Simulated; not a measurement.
## The substitutional impurity Ru_Al in AlN (P6_3mc) at charge +2

One charge state (+2) of a substitutional impurity in AlN (P6_3mc), run in a cell of 72 host atoms with 1 Al taken out and 1 Ru put in.

Method: plane-wave PAW DFT, r2SCAN; relaxation and single points of a defect supercell at fixed charge in a uniform background.

## (1) The starting structure

The cell holds 72 atoms: 35 Al, 36 N and 1 Ru. Cell: a = 9.320 Å, b = 9.320 Å, c = 9.956 Å, α = 90.0°, β = 90.0°, γ = 120.0°. It derives from AlN (space group P6_3mc). Nearest the centre at fractional (0.444, 0.556, 0.500): Ru34 at 0.00 Å, N11 at 1.89 Å, N43 at 1.89 Å, N35 at 1.89 Å, N40 at 1.90 Å, Al9 at 3.07 Å, Al13 at 3.07 Å, Al41 at 3.07 Å. The cell carries charge +2.

Coordinates:

```xyz
72
Lattice="9.3196 0.0000 0.0000 -4.6598 8.0710 0.0000 0.0000 0.0000 9.9565" Properties=species:S:1:pos:R:3 pbc="T T T"
Al    1.5533    0.8968    2.4852
Al    0.0000    1.7936    4.9743
N     1.5533    0.8968    4.3848
N     0.0000    1.7936    1.8957
Al    1.5533    0.8968    7.4634
Al    0.0000    1.7936    9.9525
N     1.5533    0.8968    9.3631
N     0.0000    1.7936    6.8739
Al    0.0000    3.5871    2.4852
Al   -1.5533    4.4839    4.9743
N     0.0000    3.5871    4.3848
N    -1.5533    4.4839    1.8957
Al    0.0000    3.5871    7.4634
Al   -1.5533    4.4839    9.9525
N     0.0000    3.5871    9.3631
N    -1.5533    4.4839    6.8739
Al   -1.5533    6.2774    2.4852
Al   -3.1065    7.1742    4.9743
N    -1.5533    6.2774    4.3848
N    -3.1065    7.1742    1.8957
Al   -1.5533    6.2774    7.4634
Al   -3.1065    7.1742    9.9525
N    -1.5533    6.2774    9.3631
N    -3.1065    7.1742    6.8739
Al    4.6598    0.8968    2.4852
Al    3.1065    1.7936    4.9743
N     4.6598    0.8968    4.3848
N     3.1065    1.7936    1.8957
Al    4.6598    0.8968    7.4634
Al    3.1065    1.7936    9.9525
N     4.6598    0.8968    9.3631
N     3.1065    1.7936    6.8739
Al    3.1065    3.5871    2.4852
Ru    1.5533    4.4839    4.9743
N     3.1065    3.5871    4.3848
N     1.5533    4.4839    1.8957
Al    3.1065    3.5871    7.4634
Al    1.5533    4.4839    9.9525
N     3.1065    3.5871    9.3631
N     1.5533    4.4839    6.8739
Al    1.5533    6.2774    2.4852
Al    0.0000    7.1742    4.9743
N     1.5533    6.2774    4.3848
N     0.0000    7.1742    1.8957
Al    1.5533    6.2774    7.4634
Al    0.0000    7.1742    9.9525
N     1.5533    6.2774    9.3631
N     0.0000    7.1742    6.8739
Al    7.7663    0.8968    2.4852
Al    6.2130    1.7936    4.9743
N     7.7663    0.8968    4.3848
N     6.2130    1.7936    1.8957
Al    7.7663    0.8968    7.4634
Al    6.2130    1.7936    9.9525
N     7.7663    0.8968    9.3631
N     6.2130    1.7936    6.8739
Al    6.2130    3.5871    2.4852
Al    4.6598    4.4839    4.9743
N     6.2130    3.5871    4.3848
N     4.6598    4.4839    1.8957
Al    6.2130    3.5871    7.4634
Al    4.6598    4.4839    9.9525
N     6.2130    3.5871    9.3631
N     4.6598    4.4839    6.8739
Al    4.6598    6.2774    2.4852
Al    3.1065    7.1742    4.9743
N     4.6598    6.2774    4.3848
N     3.1065    7.1742    1.8957
Al    4.6598    6.2774    7.4634
Al    3.1065    7.1742    9.9525
N     4.6598    6.2774    9.3631
N     3.1065    7.1742    6.8739
```

Known beforehand: the electronic dielectric constant, (4.49, 4.49, 4.72), and the static one, (8.15, 8.15, 9.65), computed on the host (DFPT, PBEsol, on the r2SCAN cell), and a cell off the functional's own equilibrium shifts the ionic part.

The cell's shortest repeat is 9.3 Å.

The total moment is held at 1 μB.

## (2) Relaxing the atoms, r2SCAN

Random displacements of about 0.05 Å break the site symmetry at the start, so that the relaxation can reach a distorted minimum if there is one. Forces are taken at one point at (¼, ¼, ¼). The cell holds 2 electrons fewer than the neutral one, with a uniform background that keeps it neutral on the whole. The electron count is odd, so at least one spin is unpaired; this run locks the moment at 1 μB.

qp2_M1.relax/input.yaml

```yaml
crystal:
  lattice:
    - [9.31956554, 9.0e-08, 0.0]
    - [-4.65978284, 8.07098046, 0.0]
    - [0.0, 0.0, 9.95647772]
  atoms:
    - { symbol: Al, position: [0.22222222, 0.11111111, 0.24960167] }
    - { symbol: Al, position: [0.11111111, 0.22222222, 0.49960167] }
    - { symbol: "N", position: [0.22222222, 0.11111111, 0.44039833] }
    - { symbol: "N", position: [0.11111111, 0.22222222, 0.19039833] }
    - { symbol: Al, position: [0.22222222, 0.11111111, 0.74960167] }
    - { symbol: Al, position: [0.11111111, 0.22222222, 0.99960167] }
    - { symbol: "N", position: [0.22222222, 0.11111111, 0.94039833] }
    - { symbol: "N", position: [0.11111111, 0.22222222, 0.69039833] }
    - { symbol: Al, position: [0.22222222, 0.44444444, 0.24960167] }
    - { symbol: Al, position: [0.11111111, 0.55555556, 0.49960167] }
    - { symbol: "N", position: [0.22222222, 0.44444444, 0.44039833] }
    - { symbol: "N", position: [0.11111111, 0.55555556, 0.19039833] }
    - { symbol: Al, position: [0.22222222, 0.44444444, 0.74960167] }
    - { symbol: Al, position: [0.11111111, 0.55555556, 0.99960167] }
    - { symbol: "N", position: [0.22222222, 0.44444444, 0.94039833] }
    - { symbol: "N", position: [0.11111111, 0.55555556, 0.69039833] }
    - { symbol: Al, position: [0.22222222, 0.77777778, 0.24960167] }
    - { symbol: Al, position: [0.11111111, 0.88888889, 0.49960167] }
    - { symbol: "N", position: [0.22222222, 0.77777778, 0.44039833] }
    - { symbol: "N", position: [0.11111111, 0.88888889, 0.19039833] }
    - { symbol: Al, position: [0.22222222, 0.77777778, 0.74960167] }
    - { symbol: Al, position: [0.11111111, 0.88888889, 0.99960167] }
    - { symbol: "N", position: [0.22222222, 0.77777778, 0.94039833] }
    - { symbol: "N", position: [0.11111111, 0.88888889, 0.69039833] }
    - { symbol: Al, position: [0.55555556, 0.11111111, 0.24960167] }
    - { symbol: Al, position: [0.44444444, 0.22222222, 0.49960167] }
    - { symbol: "N", position: [0.55555556, 0.11111111, 0.44039833] }
    - { symbol: "N", position: [0.44444444, 0.22222222, 0.19039833] }
    - { symbol: Al, position: [0.55555556, 0.11111111, 0.74960167] }
    - { symbol: Al, position: [0.44444444, 0.22222222, 0.99960167] }
    - { symbol: "N", position: [0.55555556, 0.11111111, 0.94039833] }
    - { symbol: "N", position: [0.44444444, 0.22222222, 0.69039833] }
    - { symbol: Al, position: [0.55555556, 0.44444444, 0.24960167] }
    - { symbol: Ru, position: [0.44444444, 0.55555556, 0.49960167], spin: 1.0 }
    - { symbol: "N", position: [0.55555556, 0.44444444, 0.44039833] }
    - { symbol: "N", position: [0.44444444, 0.55555556, 0.19039833] }
    - { symbol: Al, position: [0.55555556, 0.44444444, 0.74960167] }
    - { symbol: Al, position: [0.44444444, 0.55555556, 0.99960167] }
    - { symbol: "N", position: [0.55555556, 0.44444444, 0.94039833] }
    - { symbol: "N", position: [0.44444444, 0.55555556, 0.69039833] }
    - { symbol: Al, position: [0.55555556, 0.77777778, 0.24960167] }
    - { symbol: Al, position: [0.44444444, 0.88888889, 0.49960167] }
    - { symbol: "N", position: [0.55555556, 0.77777778, 0.44039833] }
    - { symbol: "N", position: [0.44444444, 0.88888889, 0.19039833] }
    - { symbol: Al, position: [0.55555556, 0.77777778, 0.74960167] }
    - { symbol: Al, position: [0.44444444, 0.88888889, 0.99960167] }
    - { symbol: "N", position: [0.55555556, 0.77777778, 0.94039833] }
    - { symbol: "N", position: [0.44444444, 0.88888889, 0.69039833] }
    - { symbol: Al, position: [0.88888889, 0.11111111, 0.24960167] }
    - { symbol: Al, position: [0.77777778, 0.22222222, 0.49960167] }
    - { symbol: "N", position: [0.88888889, 0.11111111, 0.44039833] }
    - { symbol: "N", position: [0.77777778, 0.22222222, 0.19039833] }
    - { symbol: Al, position: [0.88888889, 0.11111111, 0.74960167] }
    - { symbol: Al, position: [0.77777778, 0.22222222, 0.99960167] }
    - { symbol: "N", position: [0.88888889, 0.11111111, 0.94039833] }
    - { symbol: "N", position: [0.77777778, 0.22222222, 0.69039833] }
    - { symbol: Al, position: [0.88888889, 0.44444444, 0.24960167] }
    - { symbol: Al, position: [0.77777778, 0.55555556, 0.49960167] }
    - { symbol: "N", position: [0.88888889, 0.44444444, 0.44039833] }
    - { symbol: "N", position: [0.77777778, 0.55555556, 0.19039833] }
    - { symbol: Al, position: [0.88888889, 0.44444444, 0.74960167] }
    - { symbol: Al, position: [0.77777778, 0.55555556, 0.99960167] }
    - { symbol: "N", position: [0.88888889, 0.44444444, 0.94039833] }
    - { symbol: "N", position: [0.77777778, 0.55555556, 0.69039833] }
    - { symbol: Al, position: [0.88888889, 0.77777778, 0.24960167] }
    - { symbol: Al, position: [0.77777778, 0.88888889, 0.49960167] }
    - { symbol: "N", position: [0.88888889, 0.77777778, 0.44039833] }
    - { symbol: "N", position: [0.77777778, 0.88888889, 0.19039833] }
    - { symbol: Al, position: [0.88888889, 0.77777778, 0.74960167] }
    - { symbol: Al, position: [0.77777778, 0.88888889, 0.99960167] }
    - { symbol: "N", position: [0.88888889, 0.77777778, 0.94039833] }
    - { symbol: "N", position: [0.77777778, 0.88888889, 0.69039833] }
  host:
    repeats: [3, 3, 2]
    atoms:
      - { symbol: Al, position: [0.66666667, 0.33333333, 0.49920333] }
      - { symbol: Al, position: [0.33333333, 0.66666667, 0.99920333] }
      - { symbol: "N", position: [0.66666667, 0.33333333, 0.88079667] }
      - { symbol: "N", position: [0.33333333, 0.66666667, 0.38079667] }
total_charge: 2
basis:
  ecutwfc: 500
  xc_grid: 2
hamiltonian:
  xc: r2scan
  pseudopotentials: { kind: paw, paw: { folder: soft_1 } }
kpoints:
  mp_grid: { grid: [1, 1, 1], shift: [0.25, 0.25, 0.25] }
magnetization:
  spin_polarized: true
  initial_magnetization: 1
  spin_locking: { lock_magnetization: hard }
scf:
  occupations: { method: fixed }
  max_iter: 80
output:
  forces: true
  charged_corrections:
    epsilon: [4.49, 4.49, 4.72]
    static_epsilon: [8.15, 8.15, 9.65]
    defect_position: [0.444444, 0.555556, 0.499602]
relax:
  f_tol: 0.02
  max_steps: 80
  random_displacement: { amplitude: 0.05, seed: 1511 }
checkpoint:
  write: "../qp2_M1.relax.run"
  compress: false
  write_wavefunctions: true
  write_every: 100000
```

Run with:

```sh
> dft run input.yaml --threads 4 --pin off --max-ram 15073MiB --backend cpu --events-out ev --progress --plain --runs-dir out
```

Numbers of over 12 decimals in the logs are rounded to 6 here.

Log:

```text
[... repeated set-up lines and file paths are left out, and long positions are rounded to six places ...]
Warning: This run holds its total moment fixed (magnetization.spin_locking.lock_magnetization: hard) and mixes its density by anderson or broyden (scf.mixing.algorithm, typed or taken by auto). [...]
Engine: dft, aarch64-unknown-linux-gnu
Pseudopotentials: kind: paw
Pseudopotential: Al, paw, valence charge 3, recommended cutoff 500 eV (meta_gga), soft_1/Al.paw
Pseudopotential: N, paw, valence charge 5, recommended cutoff 500 eV (meta_gga), soft_1/N.paw
Pseudopotential: Ru, paw, valence charge 16, recommended cutoff 500 eV (meta_gga), soft_1/Ru.paw
Functional definition: r2SCAN
  parameter k0 = 0.174
  parameter k1 = 0.065
  parameter a1 = 4.9479
  exchange = r2scan_x(k0 = k0, k1 = k1, a1 = a1)
  correlation = r2scan_c
Crystal: 72 atoms, lattice volume = 748.907 Å³
Basis set: ecut = 500 eV, 18913 PW (Γ), exchange–correlation on 144×144×150 points (8 copies of the dense FFT grid, shifted against one another)
Bands: 222, of which v1, the nominal top of the filled ones, is band 150 counted from 1 (149 counted from 0)
Symmetry: 1 space group operations
k-points: 1
Non-local potential: Al, projectors of the file, l = 0: 2, l = 1: 2, l = 2: 1
Non-local potential: N, projectors of the file, l = 0: 2, l = 1: 2, l = 2: 1
Non-local potential: Ru, projectors of the file, l = 0: 3, l = 1: 2, l = 2: 2, l = 3: 1
PAW form: soft (Blöchl's): semilocal exchange-correlation on the pseudo side does not see the compensation charge
PAW frozen core: Al, regenerated for the run's functional (the file was generated under x = pbe(κ = 0.804, μ = 0.219515), c = pbe(β = 0.066725))
PAW frozen core: N, regenerated for the run's functional (the file was generated under x = pbe(κ = 0.804, μ = 0.219515), c = pbe(β = 0.066725))
PAW frozen core: Ru, regenerated for the run's functional (the file was generated under x = pbe(κ = 0.804, μ = 0.219515), c = pbe(β = 0.066725))
PAW one-centre angular grid: Al, 302 points (default); XC on 160 Gauss nodes
PAW one-centre angular grid: N, 302 points (default); XC on 160 Gauss nodes
PAW one-centre angular grid: Ru, 590 points (default); XC on 160 Gauss nodes
Initial density: superposition of atomic densities (chi_scale 0.1, normalization cell, long waves kept (reshape's long-wave potential 0.03 eV rms))
Starting moments: Σ|m| = 1 μB on 1 of 72 sites
Initial wavefunctions: pseudopotential atomic-orbital guess
Functional: x = r2scan, c = r2scan; τ floored in thin density (d = 2e-4 eV/Å³)
SCF iter   1: F=—  HF=-38829.977855 eV  |F-HF|=—  |Δ(HF+E_count)|=         —  Δρ=7.39e-2 (↑7.39e-2 ↓7.33e-2)  dr2=2.05e2  dr2_τ=5.35e0  dr2_m=2.71e-1  M=1.000 μB ∫|m|=1.107 μB  β_m=1.20  ethr=3.10e-3  ⟨swp⟩=5.0  Hψ=1377  notcnv=0  defer=138
preconditioner: auto → Resta (q_TF=auto, 2.341 Å⁻¹)  ε∞=3.4  [insulator: Δε(μ)=0.036 eV  Ē_g=15.068 eV  n_scr=162 (ndim 8)  ℏωp=23.1 eV  f_vac=0.000  ε∞_Penn≈3.4]
spin=Collinear: Resta preconditioning applied to the charge; magnetization (m = ρ↑ − ρ↓) channel mixes plain (no charge-response kernel on spin).
SCF iter   2: F=—  HF=-38788.983041 eV  |F-HF|=—  |Δ(HF+E_count)|=    4.10e1  Δρ=3.63e-2 (↑3.63e-2 ↓3.60e-2)  dr2=4.85e1  dr2_τ=6.11e-1  dr2_m=1.04e-2  M=1.000 μB ∫|m|=1.159 μB  β_m=1.20  ethr=3.10e-3  ⟨swp⟩=3.0  Hψ=773  notcnv=0  defer=138  κ⁻¹=1.0e0(r=1)
SCF iter   3: F=—  HF=-38783.974807 eV  |F-HF|=—  |Δ(HF+E_count)|=    5.01e0  Δρ=1.91e-2 (↑1.88e-2 ↓1.91e-2)  dr2=8.04e0  dr2_τ=8.31e-2  dr2_m=6.10e-3  M=1.000 μB ∫|m|=1.179 μB  β_m=1.20  ethr=3.10e-3  ⟨swp⟩=2.0  Hψ=745  notcnv=0  defer=138  κ⁻¹=7.4e-2(r=2)
SCF iter   4: F=—  HF=-38784.597338 eV  |F-HF|=—  |Δ(HF+E_count)|=   6.23e-1  Δρ=1.22e-2 (↑1.21e-2 ↓1.22e-2)  dr2=2.40e0  dr2_τ=3.42e-2  dr2_m=4.04e-3  M=1.000 μB ∫|m|=1.171 μB  β_m=1.20  ethr=2.69e-3  ⟨swp⟩=3.0  Hψ=765  notcnv=0  defer=138  κ⁻¹=1.1e-2(r=3)
SCF iter   5: F=—  HF=-38784.745295 eV  |F-HF|=—  |Δ(HF+E_count)|=   1.48e-1  Δρ=6.58e-3 (↑6.41e-3 ↓6.58e-3)  dr2=6.28e-1  dr2_τ=1.46e-2  dr2_m=2.99e-3  M=1.000 μB ∫|m|=1.158 μB  β_m=1.20  ethr=8.02e-4  ⟨swp⟩=2.0  Hψ=312  notcnv=0  defer=140  κ⁻¹=4.9e-3(r=4)
SCF iter   6: F=—  HF=-38784.794797 eV  |F-HF|=—  |Δ(HF+E_count)|=   4.95e-2  Δρ=1.96e-3 (↑1.42e-3 ↓1.96e-3)  dr2=3.83e-2  dr2_τ=6.29e-4  dr2_m=8.88e-4  M=1.000 μB ∫|m|=1.150 μB  β_m=1.20  ethr=2.10e-4  ⟨swp⟩=3.0  Hψ=610  notcnv=0  defer=141  κ⁻¹=3.5e-4(r=5)
SCF iter   7: F=—  HF=-38784.797614 eV  |F-HF|=—  |Δ(HF+E_count)|=   2.82e-3  Δρ=1.59e-3 (↑1.14e-3 ↓1.59e-3)  dr2=2.13e-2  dr2_τ=2.84e-4  dr2_m=5.29e-4  M=1.000 μB ∫|m|=1.151 μB  β_m=1.20  ethr=1.28e-5  ⟨swp⟩=2.0  Hψ=610  notcnv=0  defer=141  κ⁻¹=4.2e-5(r=6)
SCF iter   8: F=—  HF=-38784.797710 eV  |F-HF|=—  |Δ(HF+E_count)|=   9.65e-5  Δρ=1.05e-3 (↑7.84e-4 ↓1.05e-3)  dr2=9.42e-3  dr2_τ=7.95e-5  dr2_m=1.67e-4  M=1.000 μB ∫|m|=1.152 μB  β_m=1.20  ethr=7.13e-6  ⟨swp⟩=3.0  Hψ=613  notcnv=0  defer=141  κ⁻¹=6.8e-6(r=7)
SCF iter   9: F=—  HF=-38784.797066 eV  |F-HF|=—  |Δ(HF+E_count)|=   6.44e-4  Δρ=4.16e-4 (↑4.16e-4 ↓3.90e-4)  dr2=1.72e-3  dr2_τ=1.33e-5  dr2_m=1.48e-5  M=1.000 μB ∫|m|=1.152 μB  β_m=1.20  ethr=3.15e-6  ⟨swp⟩=2.5  Hψ=749  notcnv=0  defer=141  κ⁻¹=3.3e-6(r=8)
[...]
relax step   9: F+E_penalty+E_count = -38787.92800946 eV  Δ(F+E_penalty+E_count) = -1.388e-4 eV  max|allowed force component| = 1.156e-2 eV/Å  Δτ_max = 0.0046 Å  (9 SCF iters, accepted)
NSCF: frozen V_eff on 1 k-points
the band table was solved once a step of the walk had ended and its energy, with any forces and stress, was formed, with the checks that follow a solve (2393 applications of the Hamiltonian). They found nothing against the state; [...]
iter 1 solved again at ethr=1.47e-11 eV; its pass at ethr=3.10e-3 eV (dr2=4.40e-8 eV) is discarded
SCF iter   1: F=—  HF=-38787.928009 eV  |F-HF|=—  |Δ(HF+E_count)|=         —  Δρ=1.91e-6 (↑1.88e-6 ↓1.91e-6)  dr2=4.40e-8  dr2_τ=1.12e-9  dr2_m=8.58e-10  M=1.000 μB ∫|m|=1.157 μB  β_m=1.20  ethr=1.47e-11  ⟨swp⟩=1.0  Hψ=1238  notcnv=0
SCF iter   2: F=-38787.928009 eV  HF=-38787.928009 eV  |F-HF|=1.54e-8  |Δ(HF+E_count)|=   1.55e-8  Δρ=1.41e-6 (↑1.31e-6 ↓1.41e-6)  dr2=2.47e-8  dr2_τ=5.08e-10  dr2_m=4.76e-10  M=1.000 μB ∫|m|=1.157 μB  ethr=1.47e-11  ⟨swp⟩=3.0  Hψ=1050  notcnv=0
SCF 10 converged in 2 iterations: F = -38787.928009 eV  dr2 = 2.47e-8
NSCF: frozen V_eff on 1 k-points
the band table was solved once a step of the walk had ended and its energy, with any forces and stress, was formed, with the checks that follow a solve (1585 applications of the Hamiltonian). They found nothing against the state; [...]
SCF converged after 2 iterations
Stability not checked: this state was not tested for a lower state beside it, because the mixer in use, unlike msr1, does not test its closes by its own steps (another_mixer; see scf.mixing.algorithm and scf.lower_state_search)
Magnetization: 1.0000 μB (150.0000 up, 149.0000 down)
Absolute magnetization: 1.1598 μB (∫|ρ↑−ρ↓|, with the PAW one-centre terms)
Spin contamination: 0.0059 ħ² per cell (⟨S²⟩ above its minimum at these occupations)
Per-site moments (μB) at R_I (Å): [(-2.655185089905804e-5, 0.775267), (0.00258063, 0.770644), (-0.000215518, 0.770495), [... 69 left out ...]
Free energy (F): -38787.928009 eV
Harris-Foulkes:  -38787.928009 eV  (|F-HF|=1.54e-8)
Internal energy: -38787.928009 eV  (E = F + TS)
E sigma→0 (E₀):  -38787.928009 eV
Fermi energy:    7.970572 (↑ 7.716544, ↓ 7.970572) eV
--- Per-component energies (eV) ---
  E_band       = 126.382855
  E_kinetic    = 6079.683024
  E_local      = -10593.292717  (includes V_loc(G=0)·N_el)
  E_nonlocal   = 1971.885837
  E_hartree    = 4010.055225
  E_xc         = -3572.477208
  E_vxc        = -4419.497243  (∫ρ·V_xc dr)
  E_paw        = -24820.951658  (= ΣΔE_a)
  E_vpaw       = -1172.914451  (= ΣTr[D̂ρ^β])
  E_aug_tail   = 0.001051  (compensation charges beyond the density's cutoff)
  E_vtau       = 240.407144  (kinetic-family band-sum trace: ∫τ·v_τ [+ j·A + Jᵃ·Aᵃ] dr)
  E_ewald      = -11859.352493
  E_core_change = -3.479069  (= ΣΔE_core)
  E_smearing   = -0.000000  (= −TS)
  E_closure    = 0.000000  (closes the sum)
  E_deformation_potential = 34.933135  (in the stress; not in F)
  Σ components = -38787.928009   (vs F -38787.928009, Δ=0.00e0)
--- Forces (eV/Å), atoms counted from 1 ---
  atom   1  Al    -0.00059559    -0.00088971     0.00120649
  atom   2  Al     0.00254007     0.00271755    -0.00380899
  [... 6 atoms left out ...]
  atom   9  Al     0.00058419    -0.00027563    -0.00166968
  [... 1 atom left out ...]
  atom  11  N     -0.00364350    -0.00642541     0.00172643
  [... 1 atom left out ...]
  atom  13  Al     0.00089054     0.00111316    -0.00183981
  [... 20 atoms left out ...]
  atom  34  Ru     0.01169941     0.00068335     0.00513230
  atom  35  N     -0.00256043     0.00278132    -0.00002650
  [... 1 atom left out ...]
  atom  37  Al    -0.00174902     0.00078011    -0.00494774
  [... 2 atoms left out ...]
  atom  40  N      0.00024534    -0.00316591     0.00392932
  atom  41  Al    -0.00038827    -0.00126256    -0.00365149
  [... 1 atom left out ...]
  atom  43  N      0.00564477     0.00139496    -0.00471715
  [... 1 atom left out ...]
  atom  45  Al    -0.00053066    -0.00073709     0.00003822
  [... 27 atoms left out ...]
  max |Σ_I F_I| component: 1.35e-2 eV/Å
--- Charged-cell corrections in eV (Makov–Payne, q = +2.000 e, ε = [8.150, 8.150, 9.650]) ---
  F (periodic)     = -38787.928009  (uncorrected; the corrections below are reported, never added to it)
  E_corr1          = +1.051110  (monopole, q²α_M/2ε̄L, of the cell on which ε is isotropic)
  F Makov-Payne    = -38786.876899  (F + E_corr1; no measured alignment; for a localised charge, not one spread in a band: unchecked)
  no potential alignment in this run, which stands beside a crystal: run the host's input off dft write-host-input, and read the two finished runs by dft place-levels (neither reads a slab, a wire or a sheet, whose cell leaves a vacuum)
--- Band table (eV) ---
  k-point 0 ↑: bands = ["-68.4289", "-38.2497", "-37.4614", "-37.4029", [... 214 left out ...] "18.0358", "18.0749", "18.0938", "18.1391"]
  k-point 0 ↓: bands = ["-67.7898", "-37.2744", "-37.0531", "-36.7515", [... 214 left out ...] "18.0420", "18.0810", "18.1041", "18.1519"]
--- Relaxed structure (9 steps of the walk, 8 accepted, 0 SCFs on fresh bases) ---
  F+E_penalty+E_count = -38787.92800946 eV   max|allowed force component| = 1.156e-2 eV/Å
  atoms:
    - { symbol: Al, position: [0.221317, 0.110446, 0.248530] }
    - { symbol: Al, position: [0.106400, 0.215812, 0.501530] }
    [... 6 atoms left out ...]
    - { symbol: Al, position: [0.218762, 0.442921, 0.241822] }
    [... 1 atom left out ...]
    - { symbol: N, position: [0.218189, 0.445444, 0.437707] }
    [... 1 atom left out ...]
    - { symbol: Al, position: [0.217307, 0.441499, 0.750656] }
    [... 20 atoms left out ...]
    - { symbol: Ru, position: [0.446844, 0.552707, 0.486838] }
    - { symbol: N, position: [0.558875, 0.440426, 0.440379] }
    [... 1 atom left out ...]
    - { symbol: Al, position: [0.558013, 0.441516, 0.751420] }
    [... 2 atoms left out ...]
    - { symbol: N, position: [0.444592, 0.555072, 0.685304] }
    - { symbol: Al, position: [0.556592, 0.780792, 0.241904] }
    [... 1 atom left out ...]
    - { symbol: N, position: [0.554078, 0.781413, 0.437887] }
    [... 1 atom left out ...]
    - { symbol: Al, position: [0.558126, 0.782300, 0.750660] }
    [... 27 atoms left out ...]
```

It took 6.2 min on 4 threads of Arm Neoverse V1, shared host; peak memory 2.7 GiB.

[end of part 1 of 2]

[Logs are printed without paths, hosts, clocks, repeated set-up lines and the standing remarks that a program may print on its own settings, such as how far it seeks lower states.]

[Hosts, paths, dates, database ids (printed as entryN), source tags and the programs' standing remarks are cut or masked in the printed files.]

[A defect's name tells the site on which it was built; relaxed atoms can leave that site.]

[For some hosts the program warned that the k-mesh of the response run may be too coarse for force constants and the static dielectric constant; such warnings are not shown here.]
